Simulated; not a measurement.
# Meshes and cutoff for the phonons of MgSe (Fm-3m), part 2 of 3

How do the frequencies of MgSe (Fm-3m) move with q mesh, k mesh and cutoff?

DFT PBE, scalar-relativistic, plane waves, PAW.

So far, highest frequency on the path or at a solved wavevector (cm⁻¹): step 3 (response at finite wavevector) 320; step 4 (q mesh 2×2×2) 320. The relaxed cell has a = 5.508 Å (conventional setting).

The database entry behind the starting cell differs from later determinations by our own check (0.1 to 0.3 % short, probably kX units), so it need not match the best structure at ambient conditions.

## Step 7: Comparing the runs

Times are for 4 threads of Arm Neoverse V2, shared host. The series side by side:

| no. | q mesh | k-mesh | mean frequency (cm⁻¹) | zero-point energy per atom (meV) | lowest frequency on the path (cm⁻¹) | time | memory (GiB) |
| --- | --- | --- | --- | --- | --- | --- | --- |
| 1 | 2×2×2 | 12×12×12 | 158.4 | 29.46 | 0 | 33 s | 0.99 |
| 2 | 3×3×3 | 12×12×12 | 157.3 | 29.25 | 0 | 91 s | 1.6 |
| 3 | 6×6×6 | 12×12×12 | 157.5 | 29.3 | 0 | 11 min | 2.7 |

The runs together. The phonon density of states by wavenumber; read off at these points; values in 1/cm⁻¹/cell:

| wavenumber (cm⁻¹) | 2×2×2, 12×12×12 | 3×3×3, 12×12×12 | 6×6×6, 12×12×12 |
| --- | --- | --- | --- |
| 2 | 1.0e-5 | 1.0e-5 | 1.0e-5 |
| 12 | 1.1e-4 | 2.1e-4 | 1.1e-4 |
| 22 | 5.8e-4 | 8.3e-4 | 4.8e-4 |
| 38 | 0.00192 | 0.00258 | 0.00163 |
| 48 | 0.0036 | 0.00433 | 0.00295 |
| 58 | 0.00645 | 0.00686 | 0.00507 |
| 68 | 0.0116 | 0.0107 | 0.00886 |
| 78 | 0.0310 | 0.0179 | 0.0207 |
| 92 | 0.0751 | 0.0458 | 0.0462 |
| 102 | 0.0430 | 0.0576 | 0.0531 |
| 112 | 0.0180 | 0.0478 | 0.0366 |
| 122 | 0.0144 | 0.00994 | 0.026 |
| 132 | 0.0218 | 0.0175 | 0.0272 |
| 142 | 0.0344 | 0.0323 | 0.0319 |
| 148 | 0.0244 | 0.0278 | 0.0252 |
| 158 | 0.0176 | 0.0159 | 0.00532 |
| 168 | 0.0302 | 0.0288 | 0.00307 |
| 178 | 0.0482 | 0.0989 | 0.113 |
| 192 | 0.0376 | 0.0632 | 0.0522 |
| 202 | 0.0331 | 0.00863 | 0.0198 |
| 212 | 0.0270 | 0.00653 | 0.0106 |
| 222 | 0.00733 | 0.00673 | 0.00997 |
| 232 | 0.00734 | 0.00699 | 0.0093 |
| 248 | 0.00807 | 0.00741 | 0.00859 |
| 258 | 0.00876 | 0.00775 | 0.00825 |
| 268 | 0.00947 | 0.00836 | 0.00812 |
| 278 | 0.0106 | 0.00917 | 0.00821 |
| 288 | 0.0124 | 0.0106 | 0.00847 |
| 298 | 0.0153 | 0.0143 | 0.0094 |
| 302 | 0.00985 | 0.00902 | 0.00583 |
| 312 | 0.00489 | 0.00425 | 0.00269 |
| 322 | 0 | 0 | 0 |

The runs together, line C_V. Table of C_V by temperature; values in J/mol-atom/K:

| temperature (K) | 2×2×2, 12×12×12 | 3×3×3, 12×12×12 | 6×6×6, 12×12×12 |
| --- | --- | --- | --- |
| 0 | 0 | 0 | 0 |
| 50 | 7.65 | 7.50 | 7.35 |
| 100 | 16.4 | 16.5 | 16.5 |
| 150 | 20.3 | 20.4 | 20.4 |
| 200 | 22.1 | 22.2 | 22.2 |
| 250 | 23.1 | 23.1 | 23.1 |
| 300 | 23.6 | 23.6 | 23.7 |
| 350 | 24.0 | 24.0 | 24.0 |
| 400 | 24.2 | 24.2 | 24.2 |
| 450 | 24.3 | 24.4 | 24.4 |
| 500 | 24.4 | 24.5 | 24.5 |
| 550 | 24.5 | 24.5 | 24.5 |
| 600 | 24.6 | 24.6 | 24.6 |
| 650 | 24.6 | 24.7 | 24.7 |
| 700 | 24.7 | 24.7 | 24.7 |
| 750 | 24.7 | 24.7 | 24.7 |
| 800 | 24.7 | 24.8 | 24.8 |
| 850 | 24.8 | 24.8 | 24.8 |
| 900 | 24.8 | 24.8 | 24.8 |
| 950 | 24.8 | 24.8 | 24.8 |
| 1000 | 24.8 | 24.8 | 24.8 |

## Step 8: Another k mesh, k-mesh 4×4×4, q mesh 2×2×2

The k mesh is changed to 4×4×4 on a small fixed q mesh, to find the coarsest that serves.

input.yaml

```yaml
crystal:
  lattice:
    - [0.0, 2.754070968, 2.754070968]
    - [2.754070968, 0.0, 2.754070968]
    - [2.754070968, 2.754070968, 0.0]
  atoms:
    - { symbol: Mg, position: [0.0, 0.0, 0.0] }
    - { symbol: Se, position: [0.5, 0.5, 0.5] }
kpoints:
  mp_grid: { grid: [4, 4, 4] }
hamiltonian:
  xc: pbe
scf:
  occupations: { method: fixed }
output:
  eigenvalues: true
phonons:
  method: dfpt
  dielectric: true
  rigid_motions: translations
  qmesh: [2, 2, 2]
  temperatures: { t_max: 1000, t_step: 50 }
  qpath:
    path:
      - [[0.0, 0.0, 0.0], [0.5, 0.0, 0.5], [0.625, 0.25, 0.625]]
      - [[0.375, 0.375, 0.75], [0.0, 0.0, 0.0], [0.5, 0.5, 0.5], [0.5, 0.25, 0.75], [0.5, 0.0, 0.5]]
    npoints: 10
```

The run is started by

```sh
$ dft run input.yaml --threads 4 --pin off --max-ram 7168MiB --backend cpu --events-out ev --progress --plain --runs-dir out
```

Numbers of over 12 decimals in the logs are rounded to 6 here.

The log of the run:

```text
[...]
Crystal: 2 atoms, lattice volume = 41.779 Å³
Basis set: ecut = 420 eV, 869 PW (Γ), exchange–correlation on 54×54×54 points (8 copies of the dense FFT grid, shifted against one another)
Bands: 17, of which v1, the nominal top of the filled ones, is band 13 counted from 1 (12 counted from 0)
Symmetry: 48 space group operations
k-points: 13 of 64 (irreducible under 8 space group operations, time reversal used)
[...]
SCF iter   1: F=—  HF=-7395.297130 eV  |F-HF|=—  |Δ(HF+E_count)|=         —  Δρ=1.01e-3  dr2=7.17e-4  ethr=1.77e-3  ⟨swp⟩=4.8  Hψ=927  notcnv=0  defer=19
[...]
SCF iter   9: F=-7395.296590 eV  HF=-7395.296590 eV  |F-HF|=5.46e-12  |Δ(HF+E_count)|=  7.73e-11  Δρ=8.13e-8  dr2=4.62e-12  ethr=1.00e-12  ⟨swp⟩=4.0  Hψ=949  notcnv=0
SCF 1 converged in 9 iterations: F = -7395.296590 eV  dr2 = 4.62e-12
[...]
DFPT response loops at Γ: preconditioner auto → none (the input reference at scf.mixing.eps_inf says where Resta's filter doesn't serve); β = 0.50; Broyden in place of MSR1
── the response to a field inside a basis, on 6×6×6 k-points: an SCF that follows is theirs, and a resumed run solves both again ──
Bands: 14, of which v1, the nominal top of the filled ones, is band 13 counted from 1 (12 counted from 0)
k-points: 28 of 216 (irreducible under 12 space group operations)
[...]
Eigensolver: Dense (28 Hₖ)
SCF iter   1: F=—  HF=-7395.362294 eV  |F-HF|=—  |Δ(HF+E_count)|=         —  Δρ=1.55e-3  dr2=1.76e-3  ethr=1.00e-1
[...]
SCF iter   5: F=-7395.361789 eV  HF=-7395.361789 eV  |F-HF|=1.74e-9  |Δ(HF+E_count)|=   4.52e-7  Δρ=2.30e-6  dr2=1.31e-9  ethr=1.92e-9
SCF 1 converged in 5 iterations: F = -7395.361789 eV  dr2 = 1.31e-9
[...]
WARN: field response: ε∞ stands inside a basis, on 6×6×6 points; the force constants stand on the 4×4×4 k-mesh, whose period is 9.44 times the interband length at k = (0.0000, -0.5000, -0.5000), direct gap 3.453 eV, under 14: take them and everything formed from them as unconverged, and compare with a denser kpoints.mp_grid
[...]
SCF converged after 9 iterations
Free energy (F): -7395.296590 eV
[...]
Internal energy: -7395.296590 eV  (E = F + TS)
E sigma→0 (E₀):  -7395.296590 eV
Fermi energy:    7.399853 eV
[...]
--- Band table (eV; the first three rows and the last of 13) ---
  k-point 0: bands = [... 9 lower, -5.3729, 7.3999, 7.3999, 7.3999, 9.7870, 14.8095, 14.8095, 14.8095]
  k-point 1: bands = [... 9 lower, -4.9087, 4.4620, 7.0994, 7.0994, 11.4079, 14.4172, 14.4172, 15.0003]
  k-point 2: bands = [... 9 lower, -4.3162, 2.6093, 6.8505, 6.8505, 11.1791, 13.4510, 13.4510, 15.7728]
  k-point 12: bands = [... 9 lower, -3.9872, 4.2156, 4.2156, 4.9312, 11.8124, 14.2603, 14.9150, 14.9150]
--- Phonons (Γ-DFPT): 2 representative perturbations + reference, on 13 of 64 k-points (Σ response iterations 6) ---
  k mesh reduced under 8 symmetry operations, with k and −k counted as one. Each operation leaves every solved perturbation unchanged. A smaller set is not considered because the run solves the response to a homogeneous field
  ASR residual: 6.659e-5 → 0.000e0 eV/Å²; symmetrization residual: 7.832e-7 eV/Å²
  ASR residual per site (eV/Å²): 2.78e-5 6.66e-5
  Γ frequencies (cm⁻¹): 0.00 0.00 0.00 169.16 169.16 169.16
  ε∞ (high-frequency dielectric tensor):
        6.616586     0.000000    -0.000000
        0.000000     6.616586     0.000000
       -0.000000     0.000000     6.616586
  ε⁰ (static dielectric tensor: ions relaxed, cell fixed):
       20.268138     0.000000     0.000000
        0.000000    20.268138     0.000000
        0.000000     0.000000    20.268138
  ε⁰ − ε∞ (ionic part):
       13.651552     0.000000     0.000000
        0.000000    13.651552     0.000000
        0.000000     0.000000    13.651552
  softest optical mode at Γ: 169.16 cm⁻¹; the repairs (sum rule, projections) moved no ω² at Γ by more than (0.60 cm⁻¹)²
  Born effective charges Z* (e; rows j = field, columns β = displacement):
    site 0:
         2.48272    0.00000    0.00000
         0.00000    2.48272    0.00000
         0.00000    0.00000    2.48272
    site 1:
        -2.48272   -0.00000   -0.00000
        -0.00000   -2.48272   -0.00000
        -0.00000   -0.00000   -2.48272
  Z* charge neutrality: 5.256e-5 e pre-enforcement
  solved inside a basis spanned on kpoints, on 6×6×6 k-points, its susceptibility summed on 8×8×8: ε∞ is read to err by 2.5e-2, Z* by 1.6e-2 e (field_mesh: kpoints solves on kpoints); Z* is corrected for what the basis lacks
  optical modes at Γ without the LO–TO term, one row a degenerate level:
      ω (cm⁻¹)  modes    IR ((D/Å)²/amu)
        169.16      3            22.9548
  optical modes at Γ + LO–TO along q̂ = [1.0000, 0.0000, 0.0000]:
      ω (cm⁻¹)  modes    IR ((D/Å)²/amu)
        169.16      2            15.3032
        296.06      1             7.6516
  optical modes at Γ + LO–TO along q̂ = [0.0000, 1.0000, 0.0000]:
      ω (cm⁻¹)  modes    IR ((D/Å)²/amu)
        169.16      2            15.3032
        296.06      1             7.6516
  optical modes at Γ + LO–TO along q̂ = [0.0000, 0.0000, 1.0000]:
      ω (cm⁻¹)  modes    IR ((D/Å)²/amu)
        169.16      2            15.3032
        296.06      1             7.6516
--- Phonons (arbitrary-q DFPT): 3 irreducible q on the 2×2×2 mesh ---
[...]
interpolated dispersion: 63 rows × 6 modes
[...]
```

Wall time 8.1 s (4 threads of Arm Neoverse V2, shared host); peak memory 0.43 GiB; 28 s of CPU time.

The run finished; it serves as a test, and its numbers are not taken as the result.

## Step 9: Another k mesh, k-mesh 6×6×6, q mesh 2×2×2

The k mesh is changed to 6×6×6 on a small fixed q mesh, to find the coarsest that serves.

input.yaml, as its differences from that of step 8:

```diff
@@ -9,3 +9,3 @@
 kpoints:
-  mp_grid: { grid: [4, 4, 4] }
+  mp_grid: { grid: [6, 6, 6] }
 hamiltonian:
```

The log of the run:

```text
[...]
Crystal: 2 atoms, lattice volume = 41.779 Å³
Basis set: ecut = 420 eV, 869 PW (Γ), exchange–correlation on 54×54×54 points (8 copies of the dense FFT grid, shifted against one another)
Bands: 17, of which v1, the nominal top of the filled ones, is band 13 counted from 1 (12 counted from 0)
Symmetry: 48 space group operations
k-points: 30 of 216 (irreducible under 8 space group operations, time reversal used)
[...]
SCF iter   1: F=—  HF=-7395.359554 eV  |F-HF|=—  |Δ(HF+E_count)|=         —  Δρ=6.25e-4  dr2=1.81e-4  ethr=1.77e-3  ⟨swp⟩=4.7  Hψ=2150  notcnv=0  defer=50
[...]
SCF iter   8: F=-7395.358754 eV  HF=-7395.358754 eV  |F-HF|=3.64e-12  |Δ(HF+E_count)|=  3.32e-10  Δρ=7.99e-8  dr2=3.91e-12  ethr=1.00e-12  ⟨swp⟩=7.3  Hψ=2788  notcnv=0
SCF 1 converged in 8 iterations: F = -7395.358754 eV  dr2 = 3.91e-12
[...]
Bands: 14, of which v1, the nominal top of the filled ones, is band 13 counted from 1 (12 counted from 0)
k-points: 28 of 216 (irreducible under 12 space group operations)
[...]
Eigensolver: Dense (28 Hₖ)
SCF iter   1: F=—  HF=-7395.361911 eV  |F-HF|=—  |Δ(HF+E_count)|=         —  Δρ=1.97e-4  dr2=2.53e-5  ethr=1.00e-1
[...]
SCF iter   4: F=-7395.361905 eV  HF=-7395.361905 eV  |F-HF|=3.03e-9  |Δ(HF+E_count)|=   2.17e-7  Δρ=3.28e-6  dr2=3.03e-9  ethr=8.78e-10
SCF 1 converged in 4 iterations: F = -7395.361905 eV  dr2 = 3.03e-9
[...]
SCF converged after 8 iterations
Free energy (F): -7395.358754 eV
[...]
Internal energy: -7395.358754 eV  (E = F + TS)
E sigma→0 (E₀):  -7395.358754 eV
Fermi energy:    7.369659 eV
[...]
--- Band table (eV; the first three rows and the last of 30) ---
  k-point 0: bands = [... 9 lower, -5.4059, 7.3697, 7.3697, 7.3697, 9.7700, 14.8002, 14.8002, 14.8002]
  k-point 1: bands = [... 9 lower, -5.1864, 5.5831, 7.2121, 7.2121, 11.0969, 14.4640, 14.9432, 14.9432]
  k-point 2: bands = [... 9 lower, -4.6701, 3.4804, 6.9406, 6.9406, 11.3277, 13.8910, 13.8910, 15.6959]
  k-point 29: bands = [... 9 lower, -4.0353, 3.7002, 4.8107, 5.0657, 10.8781, 13.1941, 15.4375, 16.7299]
[...]
ASR residual: 5.391e-5 → 0.000e0 eV/Å²; symmetrization residual: 6.821e-7 eV/Å²
  ASR residual per site (eV/Å²): 5.09e-5 5.39e-5
  Γ frequencies (cm⁻¹): 0.00 0.00 0.00 172.00 172.00 172.00
  ε∞ (high-frequency dielectric tensor):
        6.617037    -0.000000    -0.000000
       -0.000000     6.617037     0.000000
       -0.000000     0.000000     6.617037
  ε⁰ (static dielectric tensor: ions relaxed, cell fixed):
       19.821144    -0.000000    -0.000000
       -0.000000    19.821144    -0.000000
       -0.000000    -0.000000    19.821144
  ε⁰ − ε∞ (ionic part):
       13.204108    -0.000000    -0.000000
       -0.000000    13.204108    -0.000000
       -0.000000    -0.000000    13.204108
[...]
Born effective charges Z* (e; rows j = field, columns β = displacement):
    site 0:
         2.48269   -0.00000    0.00000
         0.00000    2.48269    0.00000
        -0.00000    0.00000    2.48269
    site 1:
        -2.48269    0.00000   -0.00000
        -0.00000   -2.48269   -0.00000
         0.00000   -0.00000   -2.48269
  Z* charge neutrality: 3.897e-5 e pre-enforcement
[...]
optical modes at Γ without the LO–TO term, one row a degenerate level:
      ω (cm⁻¹)  modes    IR ((D/Å)²/amu)
        172.00      3            22.9544
  optical modes at Γ + LO–TO along q̂ = [1.0000, 0.0000, 0.0000]:
      ω (cm⁻¹)  modes    IR ((D/Å)²/amu)
        172.00      2            15.3029
        297.68      1             7.6515
  optical modes at Γ + LO–TO along q̂ = [0.0000, 1.0000, 0.0000]:
      ω (cm⁻¹)  modes    IR ((D/Å)²/amu)
        172.00      2            15.3029
        297.68      1             7.6515
  optical modes at Γ + LO–TO along q̂ = [0.0000, 0.0000, 1.0000]:
      ω (cm⁻¹)  modes    IR ((D/Å)²/amu)
        172.00      2            15.3029
        297.68      1             7.6515
--- Phonons (arbitrary-q DFPT): 3 irreducible q on the 2×2×2 mesh ---
[...]
interpolated dispersion: 63 rows × 6 modes
[...]
```

Elapsed: 12 s, on 4 threads; peak memory 0.51 GiB.

The run finished; it serves as a test, and its numbers are not taken as the result.

## Step 10: Another k mesh, k-mesh 8×8×8, q mesh 2×2×2

The k mesh is changed to 8×8×8 on a small fixed q mesh, to find the coarsest that serves.

input.yaml, as its differences from that of step 9:

```diff
@@ -9,3 +9,3 @@
 kpoints:
-  mp_grid: { grid: [6, 6, 6] }
+  mp_grid: { grid: [8, 8, 8] }
 hamiltonian:
```

The log of the run:

```text
[...]
Crystal: 2 atoms, lattice volume = 41.779 Å³
Basis set: ecut = 420 eV, 869 PW (Γ), exchange–correlation on 54×54×54 points (8 copies of the dense FFT grid, shifted against one another)
Bands: 17, of which v1, the nominal top of the filled ones, is band 13 counted from 1 (12 counted from 0)
Symmetry: 48 space group operations
k-points: 59 of 512 (irreducible under 8 space group operations, time reversal used)
[...]
optical modes at Γ + LO–TO along q̂ = [0.0000, 1.0000, 0.0000]:
      ω (cm⁻¹)  modes    IR ((D/Å)²/amu)
        172.32      2            15.3007
        297.85      1             7.6503
  optical modes at Γ + LO–TO along q̂ = [0.0000, 0.0000, 1.0000]:
      ω (cm⁻¹)  modes    IR ((D/Å)²/amu)
        172.32      2            15.3007
        297.85      1             7.6503
--- Phonons (arbitrary-q DFPT): 3 irreducible q on the 2×2×2 mesh ---
[...]
interpolated dispersion: 63 rows × 6 modes
[...]
[key lines of the parts left out:]
SCF converged after 7 iterations
Free energy (F): -7395.363340 eV
Fermi energy:    7.366252 eV
```

Wall time 21 s (4 threads); peak memory 0.64 GiB.

Frequencies (cm⁻¹) solved at each irreducible wavevector; negative means imaginary. Frequencies by wavevector, by row:

| q in reciprocal lattice units | star | mode 1 | mode 2 | mode 3 | mode 4 | mode 5 | mode 6 |
| --- | --- | --- | --- | --- | --- | --- | --- |
| 0 0 0 | 1 | 0 | 0 | 0 | 172.3 | 172.3 | 172.3 |
| 0 0 -0.5 | 4 | 93.5 | 93.5 | 168.5 | 177.5 | 177.5 | 320.2 |
| 0 -0.5 -0.5 | 3 | 77.6 | 77.6 | 116.1 | 186.6 | 186.6 | 206.1 |

The highest optical mode at the zone centre (no LO-TO term) is 172.3 cm⁻¹, -0.1 cm⁻¹ against the base run.

The log warns of the k mesh: “the force constants stand on the 8×8×8 k-mesh, whose period is 12.65 times the interband length at k = (0.0000, 0.0000, 0.0000), direct gap 2.402 eV, under 14: take them and everything formed from them as unconverged”.

## Step 11: Another k mesh, q mesh 2×2×2

The k mesh is changed to 12×12×12 on a small fixed q mesh, to find the coarsest that serves.

input.yaml, as its differences from that of step 10:

```diff
@@ -9,3 +9,3 @@
 kpoints:
-  mp_grid: { grid: [8, 8, 8] }
+  mp_grid: { grid: [12, 12, 12] }
 hamiltonian:
```

The log of the run:

```text
[...]
Crystal: 2 atoms, lattice volume = 41.779 Å³
Basis set: ecut = 420 eV, 869 PW (Γ), exchange–correlation on 54×54×54 points (8 copies of the dense FFT grid, shifted against one another)
Bands: 17, of which v1, the nominal top of the filled ones, is band 13 counted from 1 (12 counted from 0)
Symmetry: 48 space group operations
k-points: 163 of 1728 (irreducible under 8 space group operations, time reversal used)
[...]
optical modes at Γ + LO–TO along q̂ = [0.0000, 1.0000, 0.0000]:
      ω (cm⁻¹)  modes    IR ((D/Å)²/amu)
        172.37      2            15.3014
        297.88      1             7.6507
  optical modes at Γ + LO–TO along q̂ = [0.0000, 0.0000, 1.0000]:
      ω (cm⁻¹)  modes    IR ((D/Å)²/amu)
        172.37      2            15.3014
        297.88      1             7.6507
--- Phonons (arbitrary-q DFPT): 3 irreducible q on the 2×2×2 mesh ---
[...]
interpolated dispersion: 63 rows × 6 modes
[...]
[key lines of the parts left out:]
SCF converged after 7 iterations
Free energy (F): -7395.363844 eV
Fermi energy:    7.365732 eV
```

The job ended after 55 s (4 threads; peak memory 1.3 GiB).

Frequencies (cm⁻¹) solved at each irreducible wavevector; negative means imaginary. Frequencies by wavevector, by row:

| q in reciprocal lattice units | star | mode 1 | mode 2 | mode 3 | mode 4 | mode 5 | mode 6 |
| --- | --- | --- | --- | --- | --- | --- | --- |
| 0 0 0 | 1 | 0 | 0 | 0 | 172.4 | 172.4 | 172.4 |
| 0 0 -0.5 | 4 | 93.7 | 93.7 | 168.5 | 177.5 | 177.5 | 320.2 |
| 0 -0.5 -0.5 | 3 | 77.7 | 77.7 | 116.1 | 186.7 | 186.7 | 206.2 |

The highest optical mode at the zone centre (no LO-TO term) is 172.4 cm⁻¹, +0.0 cm⁻¹ against the base run.

## Step 12: Another k mesh, k-mesh 18×18×18, q mesh 2×2×2

The k mesh is changed to 18×18×18 on a small fixed q mesh, to find the coarsest that serves.

input.yaml, as its differences from that of step 11:

```diff
@@ -9,3 +9,3 @@
 kpoints:
-  mp_grid: { grid: [12, 12, 12] }
+  mp_grid: { grid: [18, 18, 18] }
 hamiltonian:
```

The log of the run:

```text
[...]
Crystal: 2 atoms, lattice volume = 41.779 Å³
Basis set: ecut = 420 eV, 869 PW (Γ), exchange–correlation on 54×54×54 points (8 copies of the dense FFT grid, shifted against one another)
Bands: 17, of which v1, the nominal top of the filled ones, is band 13 counted from 1 (12 counted from 0)
Symmetry: 48 space group operations
k-points: 480 of 5832 (irreducible under 8 space group operations, time reversal used)
[...]
optical modes at Γ + LO–TO along q̂ = [0.0000, 1.0000, 0.0000]:
      ω (cm⁻¹)  modes    IR ((D/Å)²/amu)
        172.37      2            15.3009
        297.88      1             7.6504
  optical modes at Γ + LO–TO along q̂ = [0.0000, 0.0000, 1.0000]:
      ω (cm⁻¹)  modes    IR ((D/Å)²/amu)
        172.37      2            15.3009
        297.88      1             7.6504
--- Phonons (arbitrary-q DFPT): 3 irreducible q on the 2×2×2 mesh ---
[...]
interpolated dispersion: 63 rows × 6 modes
[...]
[key lines of the parts left out:]
SCF converged after 7 iterations
Free energy (F): -7395.363853 eV
Fermi energy:    7.365715 eV
```

Wall time 2.7 min (4 threads); peak memory 2.5 GiB.

The highest optical mode at the zone centre (no LO-TO term) is 172.4 cm⁻¹, +0.0 cm⁻¹ against the base run.

## Step 13: The series together

Times are for 4 threads of Arm Neoverse V2, shared host. The series side by side:

| no. | k-mesh | lowest mode on the q mesh (acoustic modes at Γ apart) (cm⁻¹) | highest frequency on the path or at a solved wavevector (cm⁻¹) | time | memory (GiB) |
| --- | --- | --- | --- | --- | --- |
| 1 | 8×8×8 | 77.63 | 320.2 | 21 s | 0.64 |
| 2 | 12×12×12 | 77.72 | 320.2 | 55 s | 1.3 |
| 3 | 18×18×18 | 77.72 | 320.2 | 2.7 min | 2.5 |

The runs together. Table of phonon density of states by wavenumber; read off at these points; values in 1/cm⁻¹/cell:

| wavenumber (cm⁻¹) | 8×8×8 | 12×12×12 = 18×18×18 |
| --- | --- | --- |
| 2 | 1.0e-5 | 1.0e-5 |
| 12 | 1.1e-4 | 1.1e-4 |
| 18 | 3.3e-4 | 3.3e-4 |
| 28 | 8.9e-4 | 8.9e-4 |
| 38 | 0.00192 | 0.00192 |
| 48 | 0.00361 | 0.0036 |
| 52 | 0.00482 | 0.0048 |
| 62 | 0.0085 | 0.00846 |
| 72 | 0.0161 | 0.0160 |
| 82 | 0.0515 | 0.0512 |
| 88 | 0.0585 | 0.0580 |
| 92 | 0.0748 | 0.0751 |
| 98 | 0.0454 | 0.0458 |
| 108 | 0.0326 | 0.0329 |
| 112 | 0.0176 | 0.0180 |
| 122 | 0.0145 | 0.0144 |
| 132 | 0.0218 | 0.0218 |
| 142 | 0.0343 | 0.0344 |
| 148 | 0.0243 | 0.0244 |
| 158 | 0.0176 | 0.0176 |
| 168 | 0.0304 | 0.0302 |
| 178 | 0.0482 | 0.0482 |
| 182 | 0.0457 | 0.0456 |
| 192 | 0.0378 | 0.0376 |
| 202 | 0.0331 | 0.0331 |
| 212 | 0.0267 | 0.0270 |
| 218 | 0.0135 | 0.0136 |
| 228 | 0.00733 | 0.00734 |
| 238 | 0.00767 | 0.00768 |
| 242 | 0.00785 | 0.00786 |
| 252 | 0.00838 | 0.00839 |
| 262 | 0.00908 | 0.00908 |
| 272 | 0.0101 | 0.0101 |
| 278 | 0.0106 | 0.0106 |
| 288 | 0.0124 | 0.0124 |
| 298 | 0.0153 | 0.0153 |
| 308 | 0.00704 | 0.00704 |
| 312 | 0.0049 | 0.00489 |
| 322 | 0 | 0 |

The runs together, line C_V. The C_V, 8×8×8 = 12×12×12 = 18×18×18 by temperature:

| temperature (K) | C_V, 8×8×8 = 12×12×12 = 18×18×18 (J/mol-atom/K) |
| --- | --- |
| 0 | 0 |
| 50 | 7.65 |
| 100 | 16.4 |
| 150 | 20.3 |
| 200 | 22.1 |
| 250 | 23.1 |
| 300 | 23.6 |
| 350 | 24.0 |
| 400 | 24.2 |
| 450 | 24.3 |
| 500 | 24.4 |
| 550 | 24.5 |
| 600 | 24.6 |
| 650 | 24.6 |
| 700 | 24.7 |
| 750 | 24.7 |
| 800 | 24.7 |
| 850 | 24.8 |
| 900 | 24.8 |
| 950 | 24.8 |
| 1000 | 24.8 |

[end of part 2 of 3]

[Logs are printed without paths, hosts, clocks, repeated set-up lines and the standing remarks that a program may print on its own settings, such as how far it seeks lower states.]

[Hosts, paths, dates, database ids (printed as entryN), source tags and the programs' standing remarks are cut or masked in the printed files.]
